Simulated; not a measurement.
**Mg_i (7-fold void) (+2) in a 60-atom cell of Li6MgBr8 (Fm-3m)**

Aim: the structure, spin and electronic states of Mg_i (7-fold void) in Li6MgBr8 (Fm-3m) with charge +2. The model is a cell of 60 host atoms with 1 Mg put in.

Program: an electronic-structure code. Level of theory: plane-wave PAW DFT, PBEsol; relaxation and single points of a defect supercell at fixed charge in a uniform background. Results are calculated unless marked as measured.

## Step 1: The structure

The cell holds 61 atoms: 24 Li, 5 Mg and 32 Br. Its edges and angles: a = 10.847 Å, b = 10.847 Å, c = 10.847 Å, α = 90.0°, β = 90.0°, γ = 90.0°. It derives from Li6MgBr8 (space group Fm-3m). Nearest the centre at fractional (0.378, 0.622, 0.622): Mg61 at 0.00 Å, Br60 at 2.36 Å, Br52 at 2.36 Å, Br46 at 2.36 Å, Li2 at 2.37 Å, Li18 at 2.37 Å, Li12 at 2.37 Å, Br30 at 2.40 Å. The cell carries charge +2.

Known beforehand: the electronic dielectric constant, 3.52, and the static one, 11.03, from a response run on this crystal (DFPT, PBEsol) at that run's own cell.

The cell's shortest repeat is 10.8 Å.

## Step 2: Relaxation, PBEsol

Random displacements of about 0.05 Å break the site symmetry at the start, so that the relaxation can reach a distorted minimum if there is one. Forces are taken at one point at (¼, ¼, ¼). The cell holds 2 electrons fewer than the neutral one, with a uniform background that keeps it neutral on the whole.

File qp2.relax/input.yaml:

```yaml
crystal:
  lattice:
    - [10.84714592, 0.0, 0.0]
    - [0.0, 10.84714592, 0.0]
    - [0.0, 0.0, 10.84714592]
  atoms:
    - { symbol: Li, position: [0.25, 0.0, 0.25] }
    - { symbol: Li, position: [0.25, 0.5, 0.75] }
    - { symbol: Li, position: [0.75, 0.0, 0.75] }
    - { symbol: Li, position: [0.75, 0.5, 0.25] }
    - { symbol: Li, position: [0.0, 0.25, 0.25] }
    - { symbol: Li, position: [0.0, 0.75, 0.75] }
    - { symbol: Li, position: [0.5, 0.25, 0.75] }
    - { symbol: Li, position: [0.5, 0.75, 0.25] }
    - { symbol: Li, position: [0.0, 0.25, 0.75] }
    - { symbol: Li, position: [0.0, 0.75, 0.25] }
    - { symbol: Li, position: [0.5, 0.25, 0.25] }
    - { symbol: Li, position: [0.5, 0.75, 0.75] }
    - { symbol: Li, position: [0.25, 0.0, 0.75] }
    - { symbol: Li, position: [0.25, 0.5, 0.25] }
    - { symbol: Li, position: [0.75, 0.0, 0.25] }
    - { symbol: Li, position: [0.75, 0.5, 0.75] }
    - { symbol: Li, position: [0.25, 0.25, 0.0] }
    - { symbol: Li, position: [0.25, 0.75, 0.5] }
    - { symbol: Li, position: [0.75, 0.25, 0.5] }
    - { symbol: Li, position: [0.75, 0.75, 0.0] }
    - { symbol: Li, position: [0.25, 0.25, 0.5] }
    - { symbol: Li, position: [0.25, 0.75, 0.0] }
    - { symbol: Li, position: [0.75, 0.25, 0.0] }
    - { symbol: Li, position: [0.75, 0.75, 0.5] }
    - { symbol: Mg, position: [0.0, 0.0, 0.0] }
    - { symbol: Mg, position: [0.0, 0.5, 0.5] }
    - { symbol: Mg, position: [0.5, 0.0, 0.5] }
    - { symbol: Mg, position: [0.5, 0.5, 0.0] }
    - { symbol: Br, position: [0.25, 0.25, 0.25] }
    - { symbol: Br, position: [0.25, 0.75, 0.75] }
    - { symbol: Br, position: [0.75, 0.25, 0.75] }
    - { symbol: Br, position: [0.75, 0.75, 0.25] }
    - { symbol: Br, position: [0.25, 0.25, 0.75] }
    - { symbol: Br, position: [0.25, 0.75, 0.25] }
    - { symbol: Br, position: [0.75, 0.25, 0.25] }
    - { symbol: Br, position: [0.75, 0.75, 0.75] }
    - { symbol: Br, position: [0.0, 0.24494824, 0.0] }
    - { symbol: Br, position: [0.0, 0.74494824, 0.5] }
    - { symbol: Br, position: [0.5, 0.24494824, 0.5] }
    - { symbol: Br, position: [0.5, 0.74494824, 0.0] }
    - { symbol: Br, position: [0.25505176, 0.0, 0.5] }
    - { symbol: Br, position: [0.25505176, 0.5, 0.0] }
    - { symbol: Br, position: [0.75505176, 0.0, 0.0] }
    - { symbol: Br, position: [0.75505176, 0.5, 0.5] }
    - { symbol: Br, position: [0.24494824, 0.0, 0.0] }
    - { symbol: Br, position: [0.24494824, 0.5, 0.5] }
    - { symbol: Br, position: [0.74494824, 0.0, 0.5] }
    - { symbol: Br, position: [0.74494824, 0.5, 0.0] }
    - { symbol: Br, position: [0.0, 0.0, 0.75505176] }
    - { symbol: Br, position: [0.0, 0.5, 0.25505176] }
    - { symbol: Br, position: [0.5, 0.0, 0.25505176] }
    - { symbol: Br, position: [0.5, 0.5, 0.75505176] }
    - { symbol: Br, position: [0.0, 0.0, 0.24494824] }
    - { symbol: Br, position: [0.0, 0.5, 0.74494824] }
    - { symbol: Br, position: [0.5, 0.0, 0.74494824] }
    - { symbol: Br, position: [0.5, 0.5, 0.24494824] }
    - { symbol: Br, position: [0.0, 0.25505176, 0.5] }
    - { symbol: Br, position: [0.0, 0.75505176, 0.0] }
    - { symbol: Br, position: [0.5, 0.25505176, 0.0] }
    - { symbol: Br, position: [0.5, 0.75505176, 0.5] }
  supercell: [1, 1, 1]
  defects:
    - { interstitial: { symbol: Mg, position: [0.377889, 0.622111, 0.622111] } }
total_charge: 2
basis:
  ecutwfc: 420
  xc_grid: 2
hamiltonian:
  xc: pbesol
kpoints:
  mp_grid: { grid: [1, 1, 1], shift: [0.25, 0.25, 0.25] }
scf:
  occupations: { method: fixed }
  max_iter: 100
output:
  forces: true
  charged_corrections: { epsilon: 3.52, static_epsilon: 11.03 }
relax:
  f_tol: 0.02
  max_steps: 80
  random_displacement: { amplitude: 0.05, seed: 5912 }
checkpoint:
  write: "../qp2.relax.run"
  compress: false
  write_wavefunctions: true
  write_every: 100000
```

Command:

```sh
$ dft run input.yaml --threads 4 --pin off --max-ram 7536MiB --backend cpu --events-out ev --progress --plain --runs-dir out
```

Numbers of over 12 decimals in the logs are rounded to 6 here.

What it wrote:

```text
[... repeated set-up lines and file paths are left out, and long positions are rounded to six places ...]
Engine: dft, aarch64-unknown-linux-gnu
Pseudopotentials: kind: paw
Pseudopotential: Li, paw, valence charge 3, recommended cutoff 420 eV (normal), Li.paw
Pseudopotential: Mg, paw, valence charge 10, recommended cutoff 420 eV (normal), Mg.paw
Pseudopotential: Br, paw, valence charge 7, recommended cutoff 420 eV (normal), Br.paw
Functional definition: PBEsol
  exchange = pbesol_x
  correlation = pbesol_c
Crystal: 61 atoms, lattice volume = 1276.281 Å³
Basis set: ecut = 420 eV, 24885 PW (Γ), exchange–correlation on 150×150×150 points (8 copies of the dense FFT grid, shifted against one another)
Bands: 233, of which v1, the nominal top of the filled ones, is band 172 counted from 1 (171 counted from 0)
Symmetry: 1 space group operations
k-points: 1
Non-local potential: Li, projectors of the file, l = 0: 3, l = 1: 2, l = 2: 1
Non-local potential: Mg, projectors of the file, l = 0: 3, l = 1: 2, l = 2: 1
Non-local potential: Br, projectors of the file, l = 0: 2, l = 1: 2, l = 2: 2
PAW form: soft (Blöchl's): semilocal exchange-correlation on the pseudo side does not see the compensation charge
PAW frozen core: Mg, regenerated for the run's functional, and the local potential with it (the file was generated under x = pbe(κ = 0.804, μ = 0.219515), c = pbe(β = 0.066725))
PAW frozen core: Br, regenerated for the run's functional, and the local potential with it (the file was generated under x = pbe(κ = 0.804, μ = 0.219515), c = pbe(β = 0.066725))
PAW one-centre angular grid: Li, 110 points (default); XC on 64 Gauss nodes
PAW one-centre angular grid: Mg, 110 points (default); XC on 64 Gauss nodes
PAW one-centre angular grid: Br, 110 points (default); XC on 64 Gauss nodes
Initial density: superposition of atomic densities (neutral atoms scaled as one to the charged cell's electrons: chi_scale 0, normalization atom), corrected by the library's trained network
Initial wavefunctions: pseudopotential atomic-orbital guess
Functional: x = pbesol(κ = 0.804, μ = 0.123457), c = pbesol(β = 0.046)
SCF iter   1: F=—  HF=-102099.295754 eV  |F-HF|=—  |Δ(HF+E_count)|=         —  Δρ=4.62e-3  dr2=4.48e-1  ethr=1.77e-3  ⟨swp⟩=7.0  Hψ=756  notcnv=0  defer=57
preconditioner: auto → Resta (q_TF=auto, 2.193 Å⁻¹)  ε∞=2.9  [insulator: Δε(μ)=4.303 eV  Ē_g=12.051 eV  n_scr=250 (ndim 8)  ℏωp=16.6 eV  f_vac=0.006  ε∞_Penn≈2.9]
SCF iter   2: F=—  HF=-102099.161443 eV  |F-HF|=—  |Δ(HF+E_count)|=   1.34e-1  Δρ=2.19e-3  dr2=8.85e-2  ethr=1.30e-4  ⟨swp⟩=3.0  Hψ=386  notcnv=0  defer=59
SCF iter   3: F=—  HF=-102099.131477 eV  |F-HF|=—  |Δ(HF+E_count)|=   3.00e-2  Δρ=4.99e-4  dr2=4.54e-3  ethr=2.57e-5  ⟨swp⟩=3.0  Hψ=351  notcnv=0  defer=59
SCF iter   4: F=—  HF=-102099.129437 eV  |F-HF|=—  |Δ(HF+E_count)|=   2.04e-3  Δρ=1.08e-4  dr2=2.80e-4  ethr=1.32e-6  ⟨swp⟩=3.0  Hψ=408  notcnv=0  defer=59
SCF iter   5: F=—  HF=-102099.129468 eV  |F-HF|=—  |Δ(HF+E_count)|=   3.06e-5  Δρ=3.83e-5  dr2=3.01e-5  ethr=8.13e-8  ⟨swp⟩=3.0  Hψ=321  notcnv=0  defer=59
SCF iter   6: F=-102099.129490 eV  HF=-102099.129488 eV  |F-HF|=1.52e-6  |Δ(HF+E_count)|=   2.06e-5  Δρ=7.57e-6  dr2=1.94e-6  ethr=2.91e-9  ⟨swp⟩=5.0  Hψ=718  notcnv=0
SCF 1 converged in 6 iterations: F = -102099.129490 eV  dr2 = 1.94e-6
  greatest PAW one-centre occupation: 1.000 electrons in one spin orbital (limit 2), on the Mg atom at site 60 (counted from 0), in its partial waves of l = 0
relax step   1: F+E_penalty+E_count = -102099.12948967 eV  Δ(F+E_penalty+E_count) = +0.000e0 eV  max|allowed force component| = 1.345e0 eV/Å  Δτ_max = 0.0000 Å  (6 SCF iters, dr2 threshold 1.00e-5 eV, accepted)
[... the SCF cycles and remarks between the steps are left out from here to the last step ...]
relax step   2: F+E_penalty+E_count = -102100.84995547 eV  Δ(F+E_penalty+E_count) = -1.720e0 eV  max|allowed force component| = 7.622e-1 eV/Å  Δτ_max = 0.1970 Å  (5 SCF iters, dr2 threshold 1.00e-4 eV, accepted)
relax step   3: F+E_penalty+E_count = -102101.52235859 eV  Δ(F+E_penalty+E_count) = -6.724e-1 eV  max|allowed force component| = 3.776e-1 eV/Å  Δτ_max = 0.1949 Å  (5 SCF iters, dr2 threshold 3.63e-5 eV, accepted)
relax step   4: F+E_penalty+E_count = -102101.82955984 eV  Δ(F+E_penalty+E_count) = -3.072e-1 eV  max|allowed force component| = 1.784e-1 eV/Å  Δτ_max = 0.1941 Å  (5 SCF iters, dr2 threshold 3.50e-5 eV, accepted)
relax step   5: F+E_penalty+E_count = -102101.91177699 eV  Δ(F+E_penalty+E_count) = -8.222e-2 eV  max|allowed force component| = 8.478e-2 eV/Å  Δτ_max = 0.2000 Å  (6 SCF iters, dr2 threshold 7.11e-6 eV, accepted)
relax step   6: F+E_penalty+E_count = -102101.93513043 eV  Δ(F+E_penalty+E_count) = -2.335e-2 eV  max|allowed force component| = 5.915e-2 eV/Å  Δτ_max = 0.2000 Å  (6 SCF iters, dr2 threshold 1.60e-6 eV, accepted)
relax step   7: F+E_penalty+E_count = -102101.89377879 eV  Δ(F+E_penalty+E_count) = +4.135e-2 eV  max|allowed force component| = 4.549e-1 eV/Å  Δτ_max = 0.2000 Å  (7 SCF iters, dr2 threshold 7.90e-7 eV, rejected (line search))
relax step   8: F+E_penalty+E_count = -102101.94827704 eV  Δ(F+E_penalty+E_count) = -1.315e-2 eV  max|allowed force component| = 2.064e-2 eV/Å  Δτ_max = 0.0977 Å  (7 SCF iters, accepted)
relax step   9: F+E_penalty+E_count = -102101.95779118 eV  Δ(F+E_penalty+E_count) = -9.514e-3 eV  max|allowed force component| = 5.684e-2 eV/Å  Δτ_max = 0.1000 Å  (7 SCF iters, accepted)
relax step  10: F+E_penalty+E_count = -102101.97940812 eV  Δ(F+E_penalty+E_count) = -2.162e-2 eV  max|allowed force component| = 1.251e-1 eV/Å  Δτ_max = 0.1462 Å  (7 SCF iters, accepted)
relax step  11: F+E_penalty+E_count = -102102.04116016 eV  Δ(F+E_penalty+E_count) = -6.175e-2 eV  max|allowed force component| = 2.352e-1 eV/Å  Δτ_max = 0.1949 Å  (5 SCF iters, dr2 threshold 1.56e-5 eV, accepted)
relax step  12: F+E_penalty+E_count = -102102.16383258 eV  Δ(F+E_penalty+E_count) = -1.227e-1 eV  max|allowed force component| = 3.234e-1 eV/Å  Δτ_max = 0.1953 Å  (5 SCF iters, dr2 threshold 5.53e-5 eV, accepted)
relax step  13: F+E_penalty+E_count = -102102.33348683 eV  Δ(F+E_penalty+E_count) = -1.697e-1 eV  max|allowed force component| = 3.276e-1 eV/Å  Δτ_max = 0.1959 Å  (5 SCF iters, dr2 threshold 1.00e-4 eV, accepted)
relax step  14: F+E_penalty+E_count = -102102.51551183 eV  Δ(F+E_penalty+E_count) = -1.820e-1 eV  max|allowed force component| = 2.460e-1 eV/Å  Δτ_max = 0.1971 Å  (5 SCF iters, dr2 threshold 1.00e-4 eV, accepted)
relax step  15: F+E_penalty+E_count = -102102.70835548 eV  Δ(F+E_penalty+E_count) = -1.928e-1 eV  max|allowed force component| = 1.595e-1 eV/Å  Δτ_max = 0.1906 Å  (5 SCF iters, dr2 threshold 3.41e-5 eV, accepted)
relax step  16: F+E_penalty+E_count = -102102.81385893 eV  Δ(F+E_penalty+E_count) = -1.055e-1 eV  max|allowed force component| = 1.207e-2 eV/Å  Δτ_max = 0.1882 Å  (5 SCF iters, dr2 threshold 1.07e-5 eV, accepted)
relax step  17: F+E_penalty+E_count = -102102.81385996 eV  Δ(F+E_penalty+E_count) = -1.035e-6 eV  max|allowed force component| = 1.214e-2 eV/Å  Δτ_max = 0.0000 Å  (4 SCF iters, accepted)
relax step  18: F+E_penalty+E_count = -102102.81538623 eV  Δ(F+E_penalty+E_count) = -1.526e-3 eV  max|allowed force component| = 2.786e-2 eV/Å  Δτ_max = 0.0217 Å  (5 SCF iters, accepted)
relax step  19: F+E_penalty+E_count = -102102.81578878 eV  Δ(F+E_penalty+E_count) = -4.026e-4 eV  max|allowed force component| = 8.432e-3 eV/Å  Δτ_max = 0.0073 Å  (4 SCF iters, dr2 threshold 7.76e-7 eV, accepted)
iter 1 solved again at ethr=1.27e-10 eV; its pass at ethr=3.10e-3 eV (dr2=4.37e-7 eV) is discarded
SCF iter   1: F=—  HF=-102102.816011 eV  |F-HF|=—  |Δ(HF+E_count)|=         —  Δρ=6.48e-6  dr2=4.79e-7  ethr=1.27e-10  ⟨swp⟩=3.0  Hψ=662  notcnv=0  defer=55
SCF iter   2: F=—  HF=-102102.815789 eV  |F-HF|=—  |Δ(HF+E_count)|=   2.22e-4  Δρ=2.89e-6  dr2=1.33e-7  ethr=1.27e-10  ⟨swp⟩=3.0  Hψ=452  notcnv=0  defer=55
SCF iter   3: F=-102102.815789 eV  HF=-102102.815789 eV  |F-HF|=1.90e-8  |Δ(HF+E_count)|=   2.90e-8  Δρ=1.88e-6  dr2=5.15e-8  ethr=2.91e-11  ⟨swp⟩=4.0  Hψ=615  notcnv=0
SCF 20 converged in 3 iterations: F = -102102.815789 eV  dr2 = 5.15e-8
relax step  20: F+E_penalty+E_count = -102102.81578879 eV  Δ(F+E_penalty+E_count) = -3.944e-9 eV  max|allowed force component| = 8.439e-3 eV/Å  Δτ_max = 0.0000 Å  (3 SCF iters, accepted)
NSCF: frozen V_eff on 1 k-points
the band table was solved once a step of the walk had ended and its energy, with any forces and stress, was formed, with the checks that follow a solve (1287 applications of the Hamiltonian). They found nothing against the state; [...]
SCF converged after 3 iterations
Free energy (F): -102102.815789 eV
Harris-Foulkes:  -102102.815789 eV  (|F-HF|=1.90e-8)
Internal energy: -102102.815789 eV  (E = F + TS)
E sigma→0 (E₀):  -102102.815789 eV
Fermi energy:    2.531256 eV
--- Per-component energies (eV) ---
  E_band       = -4309.375895
  E_kinetic    = 5177.649027
  E_local      = -18861.142328  (includes V_loc(G=0)·N_el)
  E_nonlocal   = 1941.925235
  E_hartree    = 6038.448741
  E_xc         = -8776.642503
  E_vxc        = -3851.968053  (∫ρ·V_xc dr)
  E_paw        = -72369.155407  (= ΣΔE_a)
  E_vpaw       = -792.733987  (= ΣTr[D̂ρ^β])
  E_aug_tail   = 0.000408  (compensation charges beyond the density's cutoff)
  E_ewald      = -15257.145924
  E_core_change = 3.246962  (= ΣΔE_core)
  E_smearing   = -0.000000  (= −TS)
  E_closure    = 0.000000  (closes the sum)
  E_deformation_potential = 21.907692  (in the stress; not in F)
  Σ components = -102102.815789   (vs F -102102.815789, Δ=0.00e0)
--- Forces (eV/Å), atoms counted from 1 ---
  atom   1  Li     0.00041465     0.00033247     0.00002419
  atom   2  Li     0.00006507     0.00006009     0.00165410
  [... 9 atoms left out ...]
  atom  12  Li    -0.00001815     0.00055588     0.00175753
  [... 3 atoms left out ...]
  atom  16  Li     0.00066200    -0.00026212     0.00196878
  [... 1 atom left out ...]
  atom  18  Li    -0.00022822     0.00063168     0.00014263
  [... 5 atoms left out ...]
  atom  24  Li     0.00079948     0.00113210    -0.00021755
  [... 5 atoms left out ...]
  atom  30  Br    -0.00067947     0.00031523    -0.00075345
  [... 15 atoms left out ...]
  atom  46  Br     0.00029474    -0.00015318    -0.00013167
  [... 5 atoms left out ...]
  atom  52  Br     0.00027397    -0.00002119    -0.00843897
  [... 7 atoms left out ...]
  atom  60  Br     0.00003833    -0.00378301     0.00000263
  atom  61  Mg     0.00075970    -0.00104141    -0.00093929
  max |Σ_I F_I| component: 1.82e-5 eV/Å
--- Charged-cell corrections in eV (Makov–Payne, q = +2.000 e, ε = 11.030) ---
  F (periodic)     = -102102.815789  (uncorrected; the corrections below are reported, never added to it)
  E_corr1          = +0.682961  (monopole, q²α_M/2εL)
  F Makov-Payne    = -102102.132828  (F + E_corr1; no measured alignment; for a localised charge, not one spread in a band: unchecked)
  no potential alignment in this run, which stands beside a crystal: run the host's input off dft write-host-input, and read the two finished runs by dft place-levels (neither reads a slab, a wire or a sheet, whose cell leaves a vacuum)
--- Band table (eV) ---
  k-point 0: bands = ["-72.0441", "-71.4425", "-71.4414", "-71.4392", [... 225 left out ...] "11.2070", "11.2204", "11.2207", "11.3165"]
--- Relaxed structure (20 steps of the walk, 19 accepted, 0 SCFs on fresh bases) ---
  F+E_penalty+E_count = -102102.81578879 eV   max|allowed force component| = 8.439e-3 eV/Å
  atoms:
    - { symbol: Li, position: [0.244927, 0.001431, 0.248456] }
    - { symbol: Li, position: [0.238932, 0.501575, 0.760890] }
    [... 9 atoms left out ...]
    - { symbol: Li, position: [0.498412, 0.761235, 0.761291] }
    [... 3 atoms left out ...]
    - { symbol: Li, position: [0.757732, 0.501862, 0.761267] }
    [... 1 atom left out ...]
    - { symbol: Li, position: [0.238936, 0.760836, 0.501664] }
    [... 5 atoms left out ...]
    - { symbol: Li, position: [0.757741, 0.761210, 0.501938] }
    [... 5 atoms left out ...]
    - { symbol: Br, position: [0.250116, 0.749840, 0.749949] }
    [... 15 atoms left out ...]
    - { symbol: Br, position: [0.253703, 0.501615, 0.501698] }
    [... 5 atoms left out ...]
    - { symbol: Br, position: [0.498167, 0.501660, 0.746349] }
    [... 7 atoms left out ...]
    - { symbol: Br, position: [0.498171, 0.746160, 0.501740] }
    - { symbol: Mg, position: [0.498135, 0.501658, 0.501744] }
```

The job ended after 3.4 min (4 threads of Arm Neoverse V1, shared host; peak memory 1.8 GiB; 13 min of CPU time).

Relaxation path:

```csv
step,energy less that of the first step (eV),largest force component (eV/Å)
1,0.0000,1.3449
2,-1.7205,0.7622
3,-2.3929,0.3776
4,-2.7001,0.1784
5,-2.7823,0.0848
6,-2.8056,0.0591
7,-2.7643,0.4549
8,-2.8188,0.0206
9,-2.8283,0.0568
10,-2.8499,0.1251
11,-2.9117,0.2352
12,-3.0343,0.3234
13,-3.2040,0.3276
14,-3.3860,0.2460
15,-3.5789,0.1595
16,-3.6844,0.0121
17,-3.6844,0.0121
18,-3.6859,0.0279
19,-3.6863,0.0084
20,-3.6863,0.0084
```

Relaxation step 7 was tried and not accepted.

The atoms that moved most (Å, from the sites as typed, ahead of the random displacement, the mean shift of all atoms taken out):

```csv
atom,dx,dy,dz,length
Mg61,1.303,-1.302,-1.302,2.256
Li12,-0.019,0.126,0.126,0.179
Li18,-0.122,0.122,0.021,0.173
Li2,-0.122,0.021,0.121,0.173
Li24,0.082,0.126,0.024,0.152
Li16,0.082,0.024,0.125,0.152
Li21,-0.126,-0.082,0.019,0.151
Li14,-0.126,0.019,-0.082,0.151
```

The largest force component ends at 0.0084 eV/Å, within the tolerance of 0.02 eV/Å. The energy fell by 3.69 eV, counted from the randomly displaced start.

Neighbours of Mg61 at the end:

```csv
atom,distance (Å)
Br46,2.651
Br44,2.652
Br60,2.652
Br39,2.652
Br52,2.653
Br56,2.654
Li8,3.975
Li7,3.975
Li4,3.976
Li2,3.976
Li19,3.976
Li18,3.976
Li16,3.982
Li14,3.982
Li12,3.982
Li24,3.982
```

[end of part 1 of 2]

[Logs are printed without paths, hosts, clocks, repeated set-up lines and the standing remarks that a program may print on its own settings, such as how far it seeks lower states.]

[Hosts, paths, dates, database ids (printed as entryN), source tags and the programs' standing remarks are cut or masked in the printed files.]

[A defect's name tells the site on which it was built; relaxed atoms can leave that site.]

[For some hosts the program warned that the k-mesh of the response run may be too coarse for force constants and the static dielectric constant; such warnings are not shown here.]
